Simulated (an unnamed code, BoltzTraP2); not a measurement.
# Strain and the band edges of GaP

What does a small strain do to the gap and valleys of GaP? The cell was relaxed beforehand at this level; its volume lies 3.3 % under that of the starting entry.

Calculated with the unnamed code; DFT LDA, scalar-relativistic, plane waves, PAW.

### Step 1. Starting point

Symmetry: P6_3mc, No. 186, hexagonal system. Conventional cell: a = 3.799 Å, b = 3.799 Å, c = 6.265 Å, α = 90.00°, β = 90.00°, γ = 120.00°. Ga has 4 P at 2.33 to 2.34 Å nearest. Nearest to P lie 4 Ga at 2.33 to 2.34 Å. Farther neighbours are not listed.

### Step 2. Tight relaxation

The runs that follow take small differences, which need a base closer to rest than an ordinary relaxation gives.

input.yaml reads:

```yaml
crystal:
  lattice:
    - [3.7989951328, -2.855e-07, 0.0]
    - [-1.8994973192, 3.2900264366, 0.0]
    - [0.0, 0.0, 6.2650723816]
  atoms:
    - { symbol: Ga, position: [0.6666666667, 0.3333333333, 0.5001076865] }
    - { symbol: Ga, position: [0.3333333333, 0.6666666667, 0.0001076865] }
    - { symbol: P, position: [0.6666666667, 0.3333333333, 0.8738923135] }
    - { symbol: P, position: [0.3333333333, 0.6666666667, 0.3738923135] }
kpoints:
  mp_grid: { grid: [9, 9, 4] }
hamiltonian:
  xc: lda
scf:
  occupations: { method: fixed }
output:
  forces: true
  stress: true
  eigenvalues: true
relax:
  adjacent_minimum: "off"
  f_tol: 0.001
  max_steps: 60
  cell: { stress_tol: 0.01 }
```

Launch:

```
> dft run input.yaml --threads 2 --pin off --max-ram 5120MiB --backend cpu --events-out ev --progress --plain --runs-dir out
```

Numbers of over 12 decimals in the logs are rounded to 6 here.

Output:

```text
Engine: dft, aarch64-unknown-linux-gnu
Pseudopotentials: kind: paw
Pseudopotential: Ga, paw, valence charge 13, recommended cutoff 420 eV (normal), Ga.paw
Pseudopotential: P, paw, valence charge 5, recommended cutoff 420 eV (normal), P.paw
Functional definition: SPW92
  exchange = slater_x
  correlation = pw_c
Crystal: 4 atoms, lattice volume = 78.306 Å³
Basis set: ecut = 420 eV, 1521 PW (Γ)
[...]
cell:  # Å, volume = 78.3058 Å³
    - [3.798995, -2.8547098662811136e-7, 0.0]
    - [-1.899497, 3.290026, 0.0]
    - [0.0, 0.0, 6.2650723816]
  atoms:
    - { symbol: Ga, position: [0.666667, 0.333333, 0.500108] }
    - { symbol: Ga, position: [0.333333, 0.666667, 0.000107686] }
    - { symbol: P, position: [0.666667, 0.333333, 0.873892] }
    - { symbol: P, position: [0.333333, 0.666667, 0.373892] }
[key lines of the parts left out:]
SCF converged after 7 iterations
Free energy (F): -8867.500532 eV
Fermi energy:    7.374785 eV
P = ⅓ Tr σ = -0.0061 GPa (-0.061 kbar)
```

It took 7.2 s on 2 threads of Arm Neoverse V2, shared host; peak memory 0.33 GiB; 14 s of CPU time.

Little changed from the start: no atom moved by 0.005 Å and no cell edge by 0.1 %.

Numbers from this step:

```yaml
free_energy: -8867.5005 eV
pressure: -0.006111 GPa
energy_per_atom: -2216.8751 eV
volume_per_atom: 19.58 Å³
vbm_k: 0, 0, 0
cbm_k: 0, 0, 0
gap_on_the_ground_state_mesh: 1.286 eV
direct_gap_on_the_ground_state_mesh: 1.286 eV
```

### Step 3. Effective masses

The curvature is taken from levels at small steps around each extremum, in 13 directions and at two step lengths.

input.yaml, the sections that differ from step 2:

```yaml
scf:
  occupations: { method: gaussian, width: 0.01 }
  n_extra_bands: 10
output:
  eigenvalues: true
  eigenstates:
    kpoints:
      - [0.0, 0.0, 0.0]
      - [0.004837031, -0.002418515, 0.0]
      - [0.0, 0.004188992, 0.0]
      - [0.0, 0.0, 0.007976938]
      - [0.003420297, 0.001251916, 0.0]
      - [0.003420298, -0.004672213, 0.0]
      - [0.003420297, -0.001710148, 0.005640547]
      - [0.003420297, -0.001710148, -0.005640547]
      [... 204 more points cut here ...]
checkpoint:
  read: start.run
  write: ck
  compress: false
  write_wavefunctions: false
  write_every: 100000
# crystal, kpoints, hamiltonian: as in step 2
# relax: removed
```

Output:

```text
[...]
Crystal: 4 atoms, lattice volume = 78.306 Å³
Basis set: ecut = 420 eV, 1521 PW (Γ)
Bands: 28, of which v1, the nominal top of the filled ones, is band 18 counted from 1 (17 counted from 0)
Symmetry: 12 space group operations
[...]
k-points: 36 of 324 (time reversal used)
[...]
--- Band table (eV; the first three rows and the last of 36) ---
  k-point 0: bands = [... 14 lower, 6.0624, 7.1735, 7.3748, 7.3748, 8.6607, 9.2681, 10.8963, 10.8963, ... 6 higher]
  k-point 1: bands = [... 14 lower, 6.2159, 6.2159, 7.1282, 7.1282, 8.8655, 10.1044, 11.1175, 11.1175, ... 6 higher]
  k-point 2: bands = [... 14 lower, 6.6288, 6.6288, 6.6288, 6.6288, 9.4543, 9.4543, 11.6931, 11.6931, ... 6 higher]
  k-point 35: bands = [... 14 lower, 3.1719, 3.1719, 5.5320, 5.5320, 9.7460, 9.7460, 12.0161, 12.0161, ... 6 higher]
[key lines of the parts left out:]
SCF converged after 3 iterations
Free energy (F): -8867.500532 eV
Fermi energy:    8.017746 eV
```

Run time: 21 s. Hardware: 2 threads; peak memory 0.45 GiB; 42 s of CPU time.

This step gave:

```
gap                             : 1.286 eV
least direct gap at the extrema : 1.286 eV
```

Principal masses from central differences at 0.008 and 0.03 1/Å; none where several bands meet, where no mass tensor could be fitted or where the gap at the point is too small for a parabola; further search points (duplicates, points on the flank of a listed extremum, points without a mass tensor) are left out. Band extrema:

| band | point | k1 | k2 | k3 | valleys in the zone | degeneracy | E - E_VBM (eV) | direct gap there (eV) | m1 (m_e) | m2 (m_e) | m3 (m_e) | DOS mass of one valley (m_e) | conductivity mass (m_e) | non-parabolicity (1/eV) |
| --- | --- | --- | --- | --- | --- | --- | --- | --- | --- | --- | --- | --- | --- | --- |
| conduction | Γ | 0 | 0 | 0 | 1 | 1 | 1.286 | 1.286 | 0.123 | 0.123 | 1.16 | 0.26 | 0.175 | - |
| conduction | M | 0 | -0.5 | 0 | 3 | 1 | 1.329 | 2.605 | 0.126 | 1.2 | 1.41 | 0.596 | 0.316 | - |
| valence | Γ | 0 | 0 | 0 | 1 | 2 | 0 | 1.286 | - | - | - | - | - | - |

The refined gap is 1.286 eV, within a few meV of the value on the ground-state mesh.

### Step 4. Strained cell: uniform, +0.5 %

Uniform scaling of the cell gives the volume potentials and the stiffness against it.

The cell differs from the one that the last finished run ended in (a 3.799 → 3.818 Å, b 3.799 → 3.818 Å, c 6.265 → 6.296 Å).

input.yaml reads:

```yaml
crystal:
  lattice:
    - [3.8179901085, -2.869e-07, 0.0]
    - [-1.9089948058, 3.3064765688, 0.0]
    - [0.0, 0.0, 6.2963977435]
  atoms:
    - { symbol: Ga, position: [0.6666666667, 0.3333333333, 0.5001076865] }
    - { symbol: Ga, position: [0.3333333333, 0.6666666667, 0.0001076865] }
    - { symbol: P, position: [0.6666666667, 0.3333333333, 0.8738923135] }
    - { symbol: P, position: [0.3333333333, 0.6666666667, 0.3738923135] }
kpoints:
  mp_grid: { grid: [6, 6, 4] }
hamiltonian:
  xc: lda
scf:
  occupations: { method: gaussian, width: 0.01 }
  n_extra_bands: 8
output:
  forces: true
  stress: true
  eigenvalues: true
  eigenstates:
    kpoints:
      - [0.0, 0.0, 0.0]
      - [0.5, 0.5, 0.0]
      - [0.0, 0.5, 0.0]
      - [0.5, 0.0, 0.0]
      - [0.5, 0.5, -0.38138862]
      - [0.0, 0.5, -0.38138862]
      - [0.5, 0.0, -0.38138862]
      - [0.0, 0.0, 0.0]
  write_potential: true
  volumetric_format: npy
relax:
  adjacent_minimum: "off"
  f_tol: 0.002
  max_steps: 30
```

Output:

```text
[...]
--- Relaxed structure (2 steps of the walk, 2 accepted, 0 SCFs on fresh bases) ---
  F+E_penalty+E_count = -8867.47744416 eV   max|allowed force component| = 1.699e-3 eV/Å
  atoms:
    - { symbol: Ga, position: [0.666667, 0.333333, 0.500090] }
    - { symbol: Ga, position: [0.333333, 0.666667, 9.014370395642003e-5] }
    - { symbol: P, position: [0.666667, 0.333333, 0.873910] }
    - { symbol: P, position: [0.333333, 0.666667, 0.373910] }
[key lines of the parts left out:]
SCF converged after 3 iterations
Free energy (F): -8867.477444 eV
Fermi energy:    7.804474 eV
P = ⅓ Tr σ = -1.2806 GPa (-12.806 kbar)
```

Run time: 4.9 s. Hardware: 2 threads; peak memory 0.32 GiB.

No atom moved by 0.005 Å in the relaxation.

From the run's Fermi level; bands 1 to 18 are filled. Levels at the listed points:

| k1 | k2 | k3 | band 16 (eV) | band 17 (eV) | band 18 (eV) | band 19 (eV) | band 20 (eV) | band 21 (eV) |
| --- | --- | --- | --- | --- | --- | --- | --- | --- |
| 0 | 0 | 0 | -0.8182 | -0.6216 | -0.6216 | 0.6216 | 1.147 | 2.907 |
| 0.5 | 0.5 | 0 | -3.465 | -3.214 | -1.874 | 0.7233 | 2.151 | 3.047 |
| 0 | 0.5 | 0 | -3.465 | -3.214 | -1.874 | 0.7233 | 2.151 | 3.047 |
| 0.5 | 0 | 0 | -3.465 | -3.214 | -1.874 | 0.7233 | 2.151 | 3.047 |
| 0.5 | 0.5 | -0.3814 | -3.065 | -2.538 | -2.51 | 0.7041 | 1.046 | 2.538 |
| 0 | 0.5 | -0.3814 | -3.065 | -2.538 | -2.51 | 0.7041 | 1.046 | 2.538 |
| 0.5 | 0 | -0.3814 | -3.065 | -2.538 | -2.51 | 0.7041 | 1.046 | 2.538 |
| 0 | 0 | 0 | -0.8182 | -0.6216 | -0.6216 | 0.6216 | 1.147 | 2.907 |

The pressure is -1.28 GPa.

### Step 5. Strained cell: uniform, -0.5 %

The same strain reversed: the difference of the two runs gives the linear term.

The cell differs from the one that the last finished run ended in (a 3.818 → 3.780 Å, b 3.818 → 3.780 Å, c 6.296 → 6.234 Å).

input.yaml: that of step 4 with these lines changed.

```diff
@@ -2,5 +2,5 @@
   lattice:
-    - [3.8179901085, -2.869e-07, 0.0]
-    - [-1.9089948058, 3.3064765688, 0.0]
-    - [0.0, 0.0, 6.2963977435]
+    - [3.7800001571, -2.84e-07, 0.0]
+    - [-1.8899998326, 3.2735763044, 0.0]
+    - [0.0, 0.0, 6.2337470197]
   atoms:
```

Output:

```text
[...]
Crystal: 4 atoms, lattice volume = 77.137 Å³
Basis set: ecut = 420 eV, 1521 PW (Γ)
Bands: 26, of which v1, the nominal top of the filled ones, is band 18 counted from 1 (17 counted from 0)
Symmetry: 12 space group operations
[...]
k-points: 21 of 144 (time reversal used)
[...]
--- Relaxed structure (3 steps of the walk, 3 accepted, 0 SCFs on fresh bases) ---
  F+E_penalty+E_count = -8867.47690975 eV   max|allowed force component| = 2.175e-6 eV/Å
  atoms:
    - { symbol: Ga, position: [0.666667, 0.333333, 0.500160] }
    - { symbol: Ga, position: [0.333333, 0.666667, 0.000160443] }
    - { symbol: P, position: [0.666667, 0.333333, 0.873840] }
    - { symbol: P, position: [0.333333, 0.666667, 0.373840] }
[key lines of the parts left out:]
SCF converged after 3 iterations
Free energy (F): -8867.476910 eV
Fermi energy:    8.232402 eV
P = ⅓ Tr σ = 1.4240 GPa (14.240 kbar)
```

Run time: 6.2 s. Hardware: 2 threads; peak memory 0.32 GiB.

No atom moved by 0.005 Å in the relaxation.

From the run's Fermi level; bands 1 to 18 are filled. Levels at the listed points:

| k1 | k2 | k3 | band 16 (eV) | band 17 (eV) | band 18 (eV) | band 19 (eV) | band 20 (eV) | band 21 (eV) |
| --- | --- | --- | --- | --- | --- | --- | --- | --- |
| 0 | 0 | 0 | -0.8615 | -0.6512 | -0.6512 | 0.6697 | 1.364 | 2.855 |
| 0.5 | 0.5 | 0 | -3.607 | -3.365 | -1.954 | 0.6513 | 2.202 | 3.005 |
| 0 | 0.5 | 0 | -3.607 | -3.365 | -1.954 | 0.6513 | 2.202 | 3.005 |
| 0.5 | 0 | 0 | -3.607 | -3.365 | -1.954 | 0.6513 | 2.202 | 3.005 |
| 0.5 | 0.5 | -0.3814 | -3.193 | -2.647 | -2.618 | 0.6851 | 1.006 | 2.477 |
| 0 | 0.5 | -0.3814 | -3.193 | -2.647 | -2.618 | 0.6851 | 1.006 | 2.477 |
| 0.5 | 0 | -0.3814 | -3.193 | -2.647 | -2.618 | 0.6851 | 1.006 | 2.477 |
| 0 | 0 | 0 | -0.8615 | -0.6512 | -0.6512 | 0.6697 | 1.364 | 2.855 |

The pressure is 1.42 GPa.

### Step 6. Strained cell: along x, +0.5 %

A stretch along x gives the potentials and stresses for that axis.

The cell differs from the one that the last finished run ended in (a 3.780 → 3.818 Å, b 3.780 → 3.804 Å, c 6.234 → 6.265 Å).

input.yaml: that of step 5 with these lines changed.

```diff
@@ -2,5 +2,5 @@
   lattice:
-    - [3.7800001571, -2.84e-07, 0.0]
-    - [-1.8899998326, 3.2735763044, 0.0]
-    - [0.0, 0.0, 6.2337470197]
+    - [3.8179901085, -2.855e-07, 0.0]
+    - [-1.9089948058, 3.2900264366, 0.0]
+    - [0.0, 0.0, 6.2650723816]
   atoms:
```

Output:

```text
[...]
--- Relaxed structure (4 steps of the walk, 4 accepted, 0 SCFs on fresh bases) ---
  F+E_penalty+E_count = -8867.48124050 eV   max|allowed force component| = 2.921e-4 eV/Å
  atoms:
    - { symbol: Ga, position: [0.666661, 0.333321, 0.499935] }
    - { symbol: Ga, position: [0.333339, 0.666679, -6.473128821821319e-5] }
    - { symbol: P, position: [0.667212, 0.334424, 0.874065] }
    - { symbol: P, position: [0.332788, 0.665576, 0.374065] }
[key lines of the parts left out:]
SCF converged after 3 iterations
Free energy (F): -8867.481241 eV
Fermi energy:    7.938603 eV
P = ⅓ Tr σ = -0.4159 GPa (-4.159 kbar)
```

It took 15 s on 2 threads; peak memory 0.35 GiB; 29 s of CPU time.

Hardly anything moved in the relaxation; the energy changed by under 0.2 meV an atom.

From the run's Fermi level; bands 1 to 18 are filled. Levels at the listed points:

| k1 | k2 | k3 | band 16 (eV) | band 17 (eV) | band 18 (eV) | band 19 (eV) | band 20 (eV) | band 21 (eV) |
| --- | --- | --- | --- | --- | --- | --- | --- | --- |
| 0 | 0 | 0 | -0.8125 | -0.6471 | -0.6141 | 0.6141 | 1.235 | 2.865 |
| 0.5 | 0.5 | 0 | -3.499 | -3.259 | -1.88 | 0.7134 | 2.203 | 3.065 |
| 0 | 0.5 | 0 | -3.549 | -3.244 | -1.926 | 0.6502 | 2.131 | 3.034 |
| 0.5 | 0 | 0 | -3.499 | -3.259 | -1.88 | 0.7134 | 2.203 | 3.065 |
| 0.5 | 0.5 | -0.3814 | -3.092 | -2.558 | -2.529 | 0.722 | 1.052 | 2.534 |
| 0 | 0.5 | -0.3814 | -3.142 | -2.577 | -2.552 | 0.6958 | 0.9977 | 2.512 |
| 0.5 | 0 | -0.3814 | -3.092 | -2.558 | -2.529 | 0.722 | 1.052 | 2.534 |
| 0 | 0 | 0 | -0.8125 | -0.6471 | -0.6141 | 0.6141 | 1.235 | 2.865 |

### Step 7. Strained cell: along x, -0.5 %

The opposite sign, so that central differences cancel the even orders.

The cell differs from the one that the last finished run ended in (a 3.818 → 3.780 Å, b 3.804 → 3.794 Å, γ 120.1 → 119.9°).

input.yaml: that of step 6 with these lines changed.

```diff
@@ -2,4 +2,4 @@
   lattice:
-    - [3.8179901085, -2.855e-07, 0.0]
-    - [-1.9089948058, 3.2900264366, 0.0]
+    - [3.7800001571, -2.855e-07, 0.0]
+    - [-1.8899998326, 3.2900264366, 0.0]
     - [0.0, 0.0, 6.2650723816]
```

Output:

```text
[...]
Crystal: 4 atoms, lattice volume = 77.914 Å³
Basis set: ecut = 420 eV, 1521 PW (Γ)
Bands: 26, of which v1, the nominal top of the filled ones, is band 18 counted from 1 (17 counted from 0)
Symmetry: 4 space group operations
[...]
k-points: 39 of 144 (time reversal used)
[...]
--- Relaxed structure (4 steps of the walk, 4 accepted, 0 SCFs on fresh bases) ---
  F+E_penalty+E_count = -8867.48089798 eV   max|allowed force component| = 3.149e-4 eV/Å
  atoms:
    - { symbol: Ga, position: [0.666659, 0.333319, 0.500308] }
    - { symbol: Ga, position: [0.333341, 0.666681, 0.000307862] }
    - { symbol: P, position: [0.666122, 0.332244, 0.873692] }
    - { symbol: P, position: [0.333878, 0.667756, 0.373692] }
[key lines of the parts left out:]
SCF converged after 3 iterations
Free energy (F): -8867.480898 eV
Fermi energy:    8.113381 eV
P = ⅓ Tr σ = 0.4742 GPa (4.742 kbar)
```

It took 15 s on 2 threads; peak memory 0.34 GiB; 29 s of CPU time.

No atom moved by 0.005 Å in the relaxation.

From the run's Fermi level; bands 1 to 18 are filled. Levels at the listed points:

| k1 | k2 | k3 | band 16 (eV) | band 17 (eV) | band 18 (eV) | band 19 (eV) | band 20 (eV) | band 21 (eV) |
| --- | --- | --- | --- | --- | --- | --- | --- | --- |
| 0 | 0 | 0 | -0.8858 | -0.6783 | -0.6434 | 0.6574 | 1.255 | 2.84 |
| 0.5 | 0.5 | 0 | -3.591 | -3.336 | -1.967 | 0.6435 | 2.132 | 2.969 |
| 0 | 0.5 | 0 | -3.539 | -3.352 | -1.919 | 0.708 | 2.205 | 3.001 |
| 0.5 | 0 | 0 | -3.591 | -3.336 | -1.967 | 0.6435 | 2.132 | 2.969 |
| 0.5 | 0.5 | -0.3814 | -3.183 | -2.645 | -2.618 | 0.6493 | 0.9818 | 2.463 |
| 0 | 0.5 | -0.3814 | -3.133 | -2.651 | -2.568 | 0.6744 | 1.038 | 2.488 |
| 0.5 | 0 | -0.3814 | -3.183 | -2.645 | -2.618 | 0.6493 | 0.9818 | 2.463 |
| 0 | 0 | 0 | -0.8858 | -0.6783 | -0.6434 | 0.6574 | 1.255 | 2.84 |

### Step 8. Strained cell: along z, +0.5 %

A stretch along z gives the potentials and stresses for that axis.

The cell differs from the one that the last finished run ended in (a 3.780 → 3.799 Å, c 6.265 → 6.296 Å; other edges change by under 0.2 %).

input.yaml: that of step 7 with these lines changed.

```diff
@@ -2,5 +2,5 @@
   lattice:
-    - [3.7800001571, -2.855e-07, 0.0]
-    - [-1.8899998326, 3.2900264366, 0.0]
-    - [0.0, 0.0, 6.2650723816]
+    - [3.7989951328, -2.855e-07, 0.0]
+    - [-1.8994973192, 3.2900264366, 0.0]
+    - [0.0, 0.0, 6.2963977435]
   atoms:
```

Output:

```text
[...]
Crystal: 4 atoms, lattice volume = 78.697 Å³
Basis set: ecut = 420 eV, 1521 PW (Γ)
Bands: 26, of which v1, the nominal top of the filled ones, is band 18 counted from 1 (17 counted from 0)
Symmetry: 12 space group operations
[...]
k-points: 21 of 144 (time reversal used)
[...]
--- Relaxed structure (4 steps of the walk, 4 accepted, 0 SCFs on fresh bases) ---
  F+E_penalty+E_count = -8867.48074372 eV   max|allowed force component| = 6.197e-5 eV/Å
  atoms:
    - { symbol: Ga, position: [0.666667, 0.333333, 0.500443] }
    - { symbol: Ga, position: [0.333333, 0.666667, 0.000442545] }
    - { symbol: P, position: [0.666667, 0.333333, 0.873557] }
    - { symbol: P, position: [0.333333, 0.666667, 0.373557] }
[key lines of the parts left out:]
SCF converged after 2 iterations
Free energy (F): -8867.480744 eV
Fermi energy:    7.983458 eV
P = ⅓ Tr σ = -0.4307 GPa (-4.307 kbar)
```

Wall time 7.8 s (2 threads); peak memory 0.32 GiB; 15 s of CPU time.

From the run's Fermi level; bands 1 to 18 are filled. Levels at the listed points:

| k1 | k2 | k3 | band 16 (eV) | band 17 (eV) | band 18 (eV) | band 19 (eV) | band 20 (eV) | band 21 (eV) |
| --- | --- | --- | --- | --- | --- | --- | --- | --- |
| 0 | 0 | 0 | -0.8966 | -0.6581 | -0.6581 | 0.6581 | 1.16 | 2.876 |
| 0.5 | 0.5 | 0 | -3.528 | -3.306 | -1.936 | 0.6901 | 2.122 | 2.967 |
| 0 | 0.5 | 0 | -3.528 | -3.306 | -1.936 | 0.6901 | 2.122 | 2.967 |
| 0.5 | 0 | 0 | -3.528 | -3.306 | -1.936 | 0.6901 | 2.122 | 2.967 |
| 0.5 | 0.5 | -0.3814 | -3.128 | -2.634 | -2.573 | 0.6431 | 1.006 | 2.477 |
| 0 | 0.5 | -0.3814 | -3.128 | -2.634 | -2.573 | 0.6431 | 1.006 | 2.477 |
| 0.5 | 0 | -0.3814 | -3.128 | -2.634 | -2.573 | 0.6431 | 1.006 | 2.477 |
| 0 | 0 | 0 | -0.8966 | -0.6581 | -0.6581 | 0.6581 | 1.16 | 2.876 |

(Continued in part 2 of 2.)

[Launcher and loader lines and one remark on files are left out of these logs.]

[Logs are printed without paths, hosts, clocks, repeated set-up lines and the standing remarks that a program may print on its own settings, such as how far it seeks lower states.]

[Hosts, paths, dates, database ids (printed as entryN), source tags and the programs' standing remarks are cut or masked in the printed files.]
